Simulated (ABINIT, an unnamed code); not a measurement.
# BaF2 (Frankdicksonite): G0W0 with ABINIT, start to end, part 3 of 3

Wanted: ground state, empty states, screening and self-energy for BaF2 (Frankdicksonite).

ABINIT 10.8.3; LDA and many-body steps on it, plane waves. Known limits of the many-body steps: not at the basis limit; no spin-orbit coupling.

So far. Step 4 (Empty states on the mesh, 4×4×4 mesh, 155 bands): On this mesh the gap is 6.433 eV. Step 5 (Screening, 4×4×4 mesh, 147 bands, screening to 176.9 eV): Local fields lower ε∞ by 11 %.

### 6. Self-energy, 4×4×4 mesh, 147 bands, screening to 176.9 eV

The self-energy is evaluated for the states that the input lists, and the levels follow from it, in one-shot runs by the linearised quasiparticle equation.

This step: G0W0 on LDA, plane waves, norm-conserving pseudopotentials.

The input, run.abi:

```
acell 3*1.0 Angstrom
rprim 
  0.000000000000 3.100050000000 3.100050000000
  3.100050000000 0.000000000000 3.100050000000
  3.100050000000 3.100050000000 0.000000000000
ntypat 2
znucl 56 9
natom 3
typat 1 2 2
xred 
  0.000000000000 0.000000000000 0.000000000000
  0.250000000000 0.250000000000 0.250000000000
  0.750000000000 0.750000000000 0.750000000000
pp_dirpath "pseudos"
pseudos "Ba.upf, F.upf"
ecut 36
ngkpt 4 4 4
nshiftk 1
shiftk 0 0 0
kptopt 1
chksymbreak 0
istwfk *1
occopt 1
irdwfk 1
optdriver 4
nband 147
gwcalctyp 0
ecutsigx 36
symsigma 1
nkptgw 2
kptgw 
  -0.2500000000 0.2500000000 0.0000000000
  0.0000000000 0.0000000000 0.0000000000
bdgw 
  11 14
  10 15
ecuteps 6.5
irdscr 1
ppmodel 1
indata_prefix "in"
outdata_prefix "out"
tmpdata_prefix "tmp"
```

Run with:

```sh
$ OMP_NUM_THREADS=1 mpirun -n 4 abinit run.abi > log
```

Numbers of over 12 decimals in the logs are rounded to 6 here.

The log of the run:

```text
.Version 10.8.3 of ABINIT. v10.8.2 released Aug 2026.

 Symmetries : space group Fm -3 m (#225); Bravais cF (face-center cubic)
[... echo of the input left out ...]
== DATASET  1 ==================================================================
-   mpi_nproc: 4, omp_nthreads: 1 (-1 if OMP is not activated)

--- !DatasetInfo
iteration_state: {dtset: 1, }
dimensions: {natom: 3, nkpt: 8, mband: 147, nsppol: 1, nspinor: 1, nspden: 1, mpw: 4184, }
cutoff_energies: {ecut:  36.0, pawecutdg:  -1.0, }
electrons: {nelect:   2.40000000E+01, charge:   0.00000000E+00, occopt:   1.00000000E+00, tsmear:   1.00000000E-02, }

 SIGMA: Calculation of the GW corrections

 Based on a program developped by R.W. Godby, V. Olevano, G. Onida, and L. Reining.
 Incorporated in ABINIT by V. Olevano, G.-M. Rignanese, and M. Torrent.
.Using double precision arithmetic ; gwpc =  8

[... cell and pseudopotentials left out ...]
--------------------------------------------------------------------------------

 ==== K-mesh for the wavefunctions ====
 Number of points in the irreducible wedge :     8
[... list of points left out ...]
 Together with 48 symmetry operations and time-reversal symmetry
 yields    64 points in the full Brillouin Zone.

 ==== Q-mesh for screening function ====
 Number of points in the irreducible wedge :     8
[... list of points left out ...]
 Together with 48 symmetry operations and time-reversal symmetry
 yields    64 points in the full Brillouin Zone.

 vcoul_init : cutoff-mode = AUXILIARY_FUNCTION
 q-points for optical limit:   1
     1)      0.000010    0.000020    0.000030
 setmesh: FFT mesh size selected  =    45x   45x   45
          total number of points  =        91125

 Number of electrons calculated from density =   24.0000; Expected =   24.0000
 average of density, n =  0.059687
 r_s =    1.5874
 omega_plasma =   23.5665 [eV]

 === KS Band Gaps ===
  >>>> For spin  1
   Minimum direct gap =   6.5262 [eV], located at k-point      :   0.0000  0.0000  0.0000
   Fundamental gap    =   6.4328 [eV], Top of valence bands at :  -0.2500  0.2500  0.0000
                                       Bottom of conduction at :   0.0000  0.0000  0.0000
 SIGMA fundamental parameters:
 PLASMON POLE MODEL  1
 number of plane-waves for SigmaX                 4111
 number of plane-waves for SigmaC and W            331
 number of plane-waves for wavefunctions          4111
 number of bands                                   147
 number of independent spin polarizations            1
 number of spinorial components                      1
 number of k-points in IBZ                           8
 number of q-points in IBZ                           8
 number of symmetry operations                      48
 number of k-points in BZ                           64
 number of q-points in BZ                           64
 number of frequencies for dSigma/dE                 9
 frequency step for dSigma/dE [eV]                0.25
 number of omega for Sigma on real axis              0
 max omega for Sigma on real axis  [eV]           0.00
 zcut for avoiding poles [eV]                     0.10

 EPSILON^-1 parameters (SCR file):
 dimension of the eps^-1 matrix on file            331
 dimension of the eps^-1 matrix used               331
 number of plane-waves for wavefunctions          4111
 number of bands                                   147
 number of q-points in IBZ                           8
 number of frequencies                               2
 number of real frequencies                          1
 number of imag frequencies                          1

 matrix elements of self-energy operator (all in [eV])

 Perturbative Calculation

--- !SelfEnergy_ee
iteration_state: {dtset: 1, }
kpoint     : [  -0.250,    0.250,    0.000, ]
spin       : 1
KS_gap     :    7.952
QP_gap     :   11.311
Delta_QP_KS:    3.359
data: !SigmaeeData |
     Band     E0 <VxcDFT>   SigX SigC(E0)      Z dSigC/dE  Sig(E)    E-E0       E
       11   0.027 -20.900 -28.314   4.926   0.791  -0.264 -22.868  -1.969  -1.942
       12   0.362 -21.879 -29.440   5.124   0.790  -0.266 -23.803  -1.924  -1.562
       13   8.314  -9.179  -4.586  -2.960   0.879  -0.138  -7.744   1.435   9.749
       14   9.478 -10.695  -5.439  -3.244   0.870  -0.150  -8.946   1.750  11.228

--- !SelfEnergy_ee
iteration_state: {dtset: 1, }
kpoint     : [   0.000,    0.000,    0.000, ]
spin       : 1
KS_gap     :    6.526
QP_gap     :    9.749
Delta_QP_KS:    3.223
data: !SigmaeeData |
     Band     E0 <VxcDFT>   SigX SigC(E0)      Z dSigC/dE  Sig(E)    E-E0       E
       10   0.269 -21.697 -29.313   5.162   0.789  -0.268 -23.634  -1.937  -1.668
       11   0.269 -21.697 -29.313   5.162   0.789  -0.268 -23.634  -1.937  -1.668
       12   0.269 -21.697 -29.313   5.162   0.789  -0.268 -23.634  -1.937  -1.668
       13   6.795  -8.260  -3.797  -3.012   0.887  -0.128  -6.973   1.287   8.081
       14   9.513 -10.139  -4.705  -3.421   0.873  -0.145  -8.382   1.757  11.270
       15   9.513 -10.139  -4.705  -3.421   0.873  -0.145  -8.382   1.757  11.270

== END DATASET(S) ==============================================================
================================================================================

 -outvars: echo values of variables after computation  --------
           etotal      0.0000000000E+00
            nband         147
             nkpt           8
          spgroup         225
 [... the other variables as echoed above ...]

 Calculation completed.
```

This step gave:

```yaml
g0w0_gap_on_the_points_computed: 9.643 eV
starting_gap_on_the_mesh: 6.433 eV
k_of_the_valence_top: -0.25, 0.25, 0
k_of_the_conduction_bottom: 0, 0, 0
z_at_the_valence_top: 0.79
z_at_the_conduction_bottom: 0.887
least_direct_g0w0_gap_on_the_computed_points: 9.749 eV
```

The gap on the mesh goes from 6.43 eV to 9.64 eV, a correction of +3.21 eV.

Limits: finite bands, cutoff and mesh; no spin-orbit coupling. v1 is the top filled band, c1 the lowest empty one. Levels before and after the correction, in eV, zero at the valence-band top of each column:

|  | conduction bottom | valence top |
| --- | --- | --- |
| Kohn-Sham | 6.43 | 0.00 |
| G0W0 | 9.64 | 0.00 |

|  | level | energy (eV) |
| --- | --- | --- |
| Kohn-Sham | (-0.25 0.25 0) v2 | -0.335 |
| Kohn-Sham | (-0.25 0.25 0) v1 | 0.000 |
| Kohn-Sham | (-0.25 0.25 0) c1 | 7.952 |
| Kohn-Sham | (-0.25 0.25 0) c2 | 9.116 |
| Kohn-Sham | Γ v3-v1 | -0.093 |
| Kohn-Sham | Γ c1 | 6.433 |
| Kohn-Sham | Γ c2-c3 | 9.151 |
| G0W0 | (-0.25 0.25 0) v2 | -0.380 |
| G0W0 | (-0.25 0.25 0) v1 | 0.000 |
| G0W0 | (-0.25 0.25 0) c1 | 11.311 |
| G0W0 | (-0.25 0.25 0) c2 | 12.790 |
| G0W0 | Γ v3-v1 | -0.106 |
| G0W0 | Γ c1 | 9.643 |
| G0W0 | Γ c2-c3 | 12.832 |

### 8. Results

```json
{
 "LDA gap": "6.43 eV, indirect",
 "G0W0 gap on the mesh": "9.64 eV",
 "GW settings": "4×4×4 mesh, 147 bands, screening to 176.9 eV, Godby-Needs plasmon pole",
 "known limits": "not at the basis limit; no spin-orbit coupling"
}
```

G0W0 moves the gap on the mesh from 6.43 eV to 9.64 eV (+3.21 eV), with Z of 0.79 and 0.89 at the edges. Local fields lower the RPA ε∞ on this mesh from 2.58 to 2.31. Only 2 of the mesh's irreducible points were corrected, so a valley elsewhere could overtake. The dearest step here is «empty states on the mesh». Bands and cutoff are finite, so the gap is not at the basis limit. The miss can reach some tenths of an eV and take either sign; the mesh is an error of its own. In the G0W0 run levels were corrected at 2 k points alone, so a gap called «on the mesh» is the least over those, and an edge elsewhere would be missed. The many-body steps are scalar-relativistic: spin-orbit coupling is not in them.

[Paths, hosts, dates, memory and timing lines, banners, echoed tables and standing remarks are left out of the program output.]

[Logs are printed without paths, hosts, clocks, repeated set-up lines and the standing remarks that a program may print on its own settings, such as how far it seeks lower states.]

[Runs of the session that timed out or met a known fault of the program may be left out.]

[Hosts, paths, dates, database ids (printed as entryN), source tags and the programs' standing remarks are cut or masked in the printed files.]

[G0W0 gaps are taken among the corrected bands and points alone; a level outside them can change the order at an edge.]

[Where the unnamed code stands beside ABINIT at settings called matched, ABINIT's density can come from a denser mesh and the files from another edition; pairs whose starting gaps differed by over 0.03 eV were left out, so agreement reads better than it is.]
